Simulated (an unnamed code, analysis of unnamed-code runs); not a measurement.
# V_F (F centre) in LiF (Fm-3m), charge +1, part 2 of 2

One charge state (+1) of a vacancy in LiF (Fm-3m), run in a cell of 64 host atoms with 1 F taken out.

unnamed code; plane-wave PAW DFT, r2SCAN; relaxation and single points of a defect supercell at fixed charge in a uniform background.

So far: The starting structure; Relaxation, r2SCAN.

## 3. Single point

Level of this step: plane-wave PAW DFT, r2SCAN; single point of a charged defect supercell on the structure relaxed with r2SCAN (unnamed code).

This run also reports how far each state near the gap is spread.

Contents of qp1.point/input.yaml:

```yaml
crystal:
  checkpoint: "../qp1.relax_smeared.run"
  host: checkpoint
total_charge: 1
basis:
  ecutwfc: 500
  xc_grid: 2
hamiltonian:
  xc: r2scan
kpoints:
  mp_grid: { grid: [1, 1, 1] }
scf:
  occupations: { method: fermi_dirac, width: 0.01 }
  max_iter: 60
output:
  forces: true
  eigenvalues: true
  charged_corrections:
    epsilon: 2.09
    static_epsilon: 9.0
    defect_position: [0.25, 0.5, 0.5]
  eigenstates: { localisation: true }
  populations: true
  band_densities: [{ bands: [v1, v1] }, { bands: [c1, c1] }]
  write_density: true
  write_potential: true
  volumetric_format: npy
checkpoint:
  read: "../qp1.relax_smeared.run"
  write: "../qp1.point.run"
  compress: false
  write_wavefunctions: false
  write_every: 100000
```

Command:

```bash
$ dft run input.yaml --threads 4 --pin off --max-ram 14131MiB --backend cpu --events-out ev --progress --plain --runs-dir out
```

Numbers of over 12 decimals in the logs are rounded to 6 here.

The program printed:

```text
[...]
crystal.checkpoint: the structure is that of <dir>, a `relax` run, at its step 7: its result, under r2scan at a charge of 1 e; 63 atoms read, 0 with a starting moment; crystal.structure_sha256 for this input is
[...]
Crystal: 63 atoms, lattice volume = 508.030 Å³
Basis set: ecut = 500 eV, 12965 PW (Γ), exchange–correlation on 120×120×120 points (8 copies of the dense FFT grid, shifted against one another)
Bands: 219, of which v1, the nominal top of the filled ones, is band 156 counted from 1 (155 counted from 0)
Symmetry: 1 space group operations
[...]
k-points: 1
[...]
SCF iter   1: F=—  HF=-31779.360020 eV  |F-HF|=—  |Δ(HF+E_count)|=         —  Δρ=1.06e-6  dr2=2.98e-9  dr2_τ=4.51e-10  ethr=3.03e-12  ⟨swp⟩=4.0  Hψ=522  notcnv=0
[...]
SCF iter   2: F=-31779.360020 eV  HF=-31779.360020 eV  |F-HF|=9.39e-10  |Δ(HF+E_count)|=   1.68e-9  Δρ=6.12e-7  dr2=1.12e-9  dr2_τ=1.57e-10  ethr=1.00e-12  ⟨swp⟩=5.0  Hψ=712  notcnv=0
SCF 1 converged in 2 iterations: F = -31779.360020 eV  dr2 = 1.12e-9
[...]
SCF converged after 2 iterations
Free energy (F): -31779.360020 eV
[...]
Internal energy: -31779.360020 eV  (E = F + TS)
E sigma→0 (E₀):  -31779.360020 eV
Fermi energy:    4.426282 eV
[...]
--- Forces (eV/Å), atoms counted from 1 ---
  atom   1  Li     0.00054900    -0.00047559     0.00027875
  atom   2  Li     0.00047967     0.00028428    -0.00060761
  [... 9 atoms left out ...]
  atom  12  Li    -0.00069966     0.00142468    -0.00034713
  [... 3 atoms left out ...]
  atom  16  F      0.00093550     0.00149702    -0.00159248
  [... 2 atoms left out ...]
  atom  19  Li    -0.00064738     0.00057786     0.00013345
  [... 5 atoms left out ...]
  atom  25  Li     0.00088029    -0.00002044     0.00028535
  [... 1 atom left out ...]
  atom  27  Li    -0.00015504     0.00118246    -0.00141635
  atom  28  Li    -0.00030061    -0.00051046     0.00048994
  atom  29  F      0.00177041    -0.00024135    -0.00059944
  atom  30  F      0.00165853    -0.00229836     0.00052753
  atom  31  F      0.00062774    -0.00132588    -0.00109520
  [... 24 atoms left out ...]
  atom  56  Li    -0.00096075     0.00146422    -0.00134073
  [... 7 atoms left out ...]
  max |Σ_I F_I| component: 6.20e-3 eV/Å
--- Charged-cell corrections in eV (Makov–Payne, q = +1.000 e, ε = 2.090 of the electrons, 9.000 with the ions) ---
[...]
E_corr1          = +1.224947  (monopole, q²α_M/2εL)
  F Makov-Payne    = n/a  (the rows are of the electrons' constant alone; dft place-levels tells what screens the charge)
[...]
--- Band table (eV) ---
[...]
--- Löwdin populations: 63 sites ---
  site symbol       q [e]
     0     Li      2.2033
     1     Li      2.2044
  [... 9 atoms left out ...]
    11     Li      2.1942
  [... 3 atoms left out ...]
    15      F      7.7369
  [... 2 atoms left out ...]
    18     Li      2.1942
  [... 5 atoms left out ...]
    24     Li      2.1942
  [... 1 atom left out ...]
    26     Li      2.1942
    27     Li      2.1942
    28      F      7.7369
    29      F      7.7369
    30      F      7.7369
  [... 24 atoms left out ...]
    55     Li      2.1942
  [... 7 atoms left out ...]
  spilling = 0.005288 (of n_electrons = 312.000000)
--- Band densities, each state counted as filled ---
  window                                       electrons  max residual (eV)  cut levels
  bands: [v1, v1]                               2.000000             3.4e-9           1
  bands: [c1, c1]                               2.000000             4.6e-5           0
```

Wall time 3.7 s (4 threads of Arm Neoverse V2, shared host); peak memory 0.79 GiB.

States next to the filling edge at the first k-point, on the run's own zero (eigenstates.tsv). The participation number counts the atoms that a state is spread over, of 63; bands count from 0.

```
spin  band  energy (eV)  occupation  participation  largest share on  share
both   150        0.301        2.00           15.9                F6   0.08
both   151        0.306        2.00           17.6               F44   0.07
both   152        0.306        2.00           17.5                F6   0.08
both   153        0.471        2.00           31.9               F38   0.04
both   154        0.471        2.00           32.0               F38   0.04
both   155        0.471        2.00           31.5               F38   0.04
both   156        8.371        0.00           11.7              Li12   0.12
both   157       11.192        0.00           60.9               F38   0.02
both   158       12.531        0.00           50.7               F13   0.03
both   159       12.531        0.00           51.4              Li43   0.03
both   160       12.531        0.00           56.0              Li49   0.02
```

Under r2SCAN at the zone centre alone, the highest filled state is spread over 32 of 63 atoms, and the lowest empty one, 7.90 eV above it, is spread over 12 of 63 atoms.

Löwdin populations of the atoms near the centre, and their excess over far atoms of the same element, which can also hold differences between inequivalent host sites (the log counts sites from 0):

```
atom  distance from the centre (Å)  electrons  excess
Li27                          2.17      2.194  -0.009
Li25                          2.18      2.194  -0.009
Li28                          2.18      2.194  -0.009
Li12                          2.18      2.194  -0.009
Li56                          2.18      2.194  -0.009
Li19                          2.18      2.194  -0.009
 F29                          2.75      7.737  -0.001
 F31                          2.75      7.737  -0.001
```

Smooth density of the highest filled band in the ac plane at fractional y = 0.500, through the centre, with atoms of Li and F within 0.45 Å of it.

Ten steps, logarithmic in the rise over the least value, from '_' (-0.02 × 1e-2 Å⁻³) to '@' (8.35 × 1e-2 Å⁻³), each cell a mean:
```
____..--**%%%%++::________..--**@@%%++::____
______..--++==--..__________::==++++--..____
::..____..::....__..::::..____..::::..____..
++==::__________..--++++--..____________::==
%%##==..________::++%%%%++::..________..==**
@@%%==..______..::**@@@@##--..________::++%%
##++--..________::==**%%**--..________..==##
==--..__________..::--==--..__......____::==
....______________........__..::==--::____..
____________________________::++####==..____
__________________________..--##@@%%++::____
__________________________..--**@@%%++::____
..__________________....____..==++++--..__..
::::..____________..::--::____..::::..__..::
**==::..________..--++**==::__________..--++
@@##==..______..::++%%@@##--..________::++%%
@@%%==..______..::**@@@@**--..________..==%%
##**--..________::==****==::__________..::++
----..____....____::----::____......____..::
....__..::----::____....____..::==--::____..
____..::++##**==..________..::++####==..____
____..==##@@@@**::..______..--##@@@@**::..__
```
Columns run along a (8.0 Å), rows up along c (8.0 Å). Atoms in or near the plane, at fractional coordinates: Li at (0.00, 0.00), Li at (0.25, 0.23), F at (0.01, 0.26), F at (0.25, 0.00), Li at (0.98, 0.50), Li at (0.25, 0.77), F at (0.01, 0.74), Li at (0.50, 0.00), Li at (0.75, 0.25), F at (0.49, 0.26), F at (0.75, 0.00), Li at (0.52, 0.50), Li at (0.75, 0.75), F at (0.49, 0.74) and more.

Smooth density of the lowest empty band in the ac plane at fractional y = 0.500, through the centre, with atoms of Li and F within 0.45 Å of it.

Ten steps, logarithmic in the rise over the least value, from '0' (0.00 Å⁻³) to '9' (0.17 Å⁻³), each cell a mean:
```
0000000000000000210000
0000000000001100000011
1000010000012110000122
1000143000023210001123
4310254002354210000135
8722343314862100100113
7525676642661000000003
2257888764210000000000
2578899876400000000000
3688999987522100000012
4689999987545200000135
3689999987534100000034
3678999987410000000000
1467888875200000000000
5346777753441000000002
8723555424861000000002
6620243103654210100125
2100254000143210001234
1000021000022210001122
0000000000011110000111
0000000000000000100000
1000000000010001220000
```
Columns run along a (8.0 Å), rows up along c (8.0 Å). Atoms in or near the plane, at fractional coordinates: Li at (0.00, 0.00), Li at (0.25, 0.23), F at (0.01, 0.26), F at (0.25, 0.00), Li at (0.98, 0.50), Li at (0.25, 0.77), F at (0.01, 0.74), Li at (0.50, 0.00), Li at (0.75, 0.25), F at (0.49, 0.26), F at (0.75, 0.00), Li at (0.52, 0.50), Li at (0.75, 0.75), F at (0.49, 0.74) and more.

Valence density in the ac plane at fractional y = 0.500, through the centre, with atoms of Li and F within 0.45 Å of it. It is the smooth field of the valence electrons, not physical close to the nuclei.

Ten even steps from '_' (0 e/Å³) to '@' (12 e/Å³), each cell a mean:
```
--______::**==..____..--..____::**==..____::
__________....__________________....________
____________________________________________
..________..________....____________________
**::____..++--____..==++::______--::______--
@@==______--::____..##@@--____..++--____..++
==::________________--==..______..________::
____________________________________________
____________________________________________
______________________..______..--::______..
--__________________..++--____--@@**..__..++
::____________________--::____::**==..____--
________________________________....________
____________________________________________
::..________________....__________________..
##--______..______..++##::______--::______==
@@==____..++--____..**%%::____..++--____..++
::..______--::______::::..______..________..
____________________________________________
____________________________________________
..______..--::________..______..--::________
++..____--@@**..____::++..____--@@**..____--
```
Columns run along a (8.0 Å), rows up along c (8.0 Å). Atoms in or near the plane, at fractional coordinates: Li at (0.00, 0.00), Li at (0.25, 0.23), F at (0.01, 0.26), F at (0.25, 0.00), Li at (0.98, 0.50), Li at (0.25, 0.77), F at (0.01, 0.74), Li at (0.50, 0.00), Li at (0.75, 0.25), F at (0.49, 0.26), F at (0.75, 0.00), Li at (0.52, 0.50), Li at (0.75, 0.75), F at (0.49, 0.74) and more.

From the caveats of place-levels on the r2SCAN run of this state at the zone centre alone, each cut to its opening words:

- charge +1: its only k-point is the zone centre, where a defect's energies can be off by tenths of an eV or more

## 4. Summary of results

```yaml
charge: +1
total_moment: none, the run has no spin polarisation
energy_gained_in_the_first_finished_relaxation_of_this_state_as_set_up: 1.82 eV, from the randomly displaced start
largest_displacement_from_the_ideal_sites: 0.18 Å
atoms_nearest_to_the_centre: Li 2.17, Li 2.18, Li 2.18, Li 2.18, Li 2.18, Li 2.18 Å
correction_by_place_levels_image_charge_and_alignment_r2scan: 0.10 eV
highest_filled_state_at_the_first_k_point: spread over 32 of 63 atoms
lowest_empty_state_at_the_first_k_point: 7.90 eV above it, spread over 12 of 63 atoms
```

In words: At charge +1 the cell relaxes by 1.82 eV from its start (a figure that depends in part on that start) in its first finished relaxation; after the last one (r2SCAN) atoms stand up to 0.18 Å from the ideal sites; at the first k-point the highest filled state is spread over 32 of 63 atoms and the lowest empty one lies 7.90 eV above it. place-levels (r2SCAN) holds charge +1 at 0 μB, and puts (+1/0) at 6.55 eV above the valence top, with a gap of 10.33 eV. The energy fell by 1.817 eV from the randomly displaced start; against the sites as typed, Li27 ends farthest off, by 0.18 Å, once the mean shift is taken out. Against a neutral run at the same places, place-levels reads the difference in charge as narrow (0.74 Å where it is widest against the cell, wide from 1.38 Å); the carrier so read can be that of either run. What this leaves open: sampling at the zone centre alone can move energies of charged and open-shell states by tenths of an eV or more in cells of this size; the images are only 8.0 Å apart; r2SCAN makes the gap too small and tends to spread out bound carriers.

[Logs are printed without paths, hosts, clocks, repeated set-up lines and the standing remarks that a program may print on its own settings, such as how far it seeks lower states.]

[Hosts, paths, dates, database ids (printed as entryN), source tags and the programs' standing remarks are cut or masked in the printed files.]

[A defect's name tells the site on which it was built; relaxed atoms can leave that site.]

[For some hosts the program warned that the k-mesh of the response run may be too coarse for force constants and the static dielectric constant; such warnings are not shown here.]
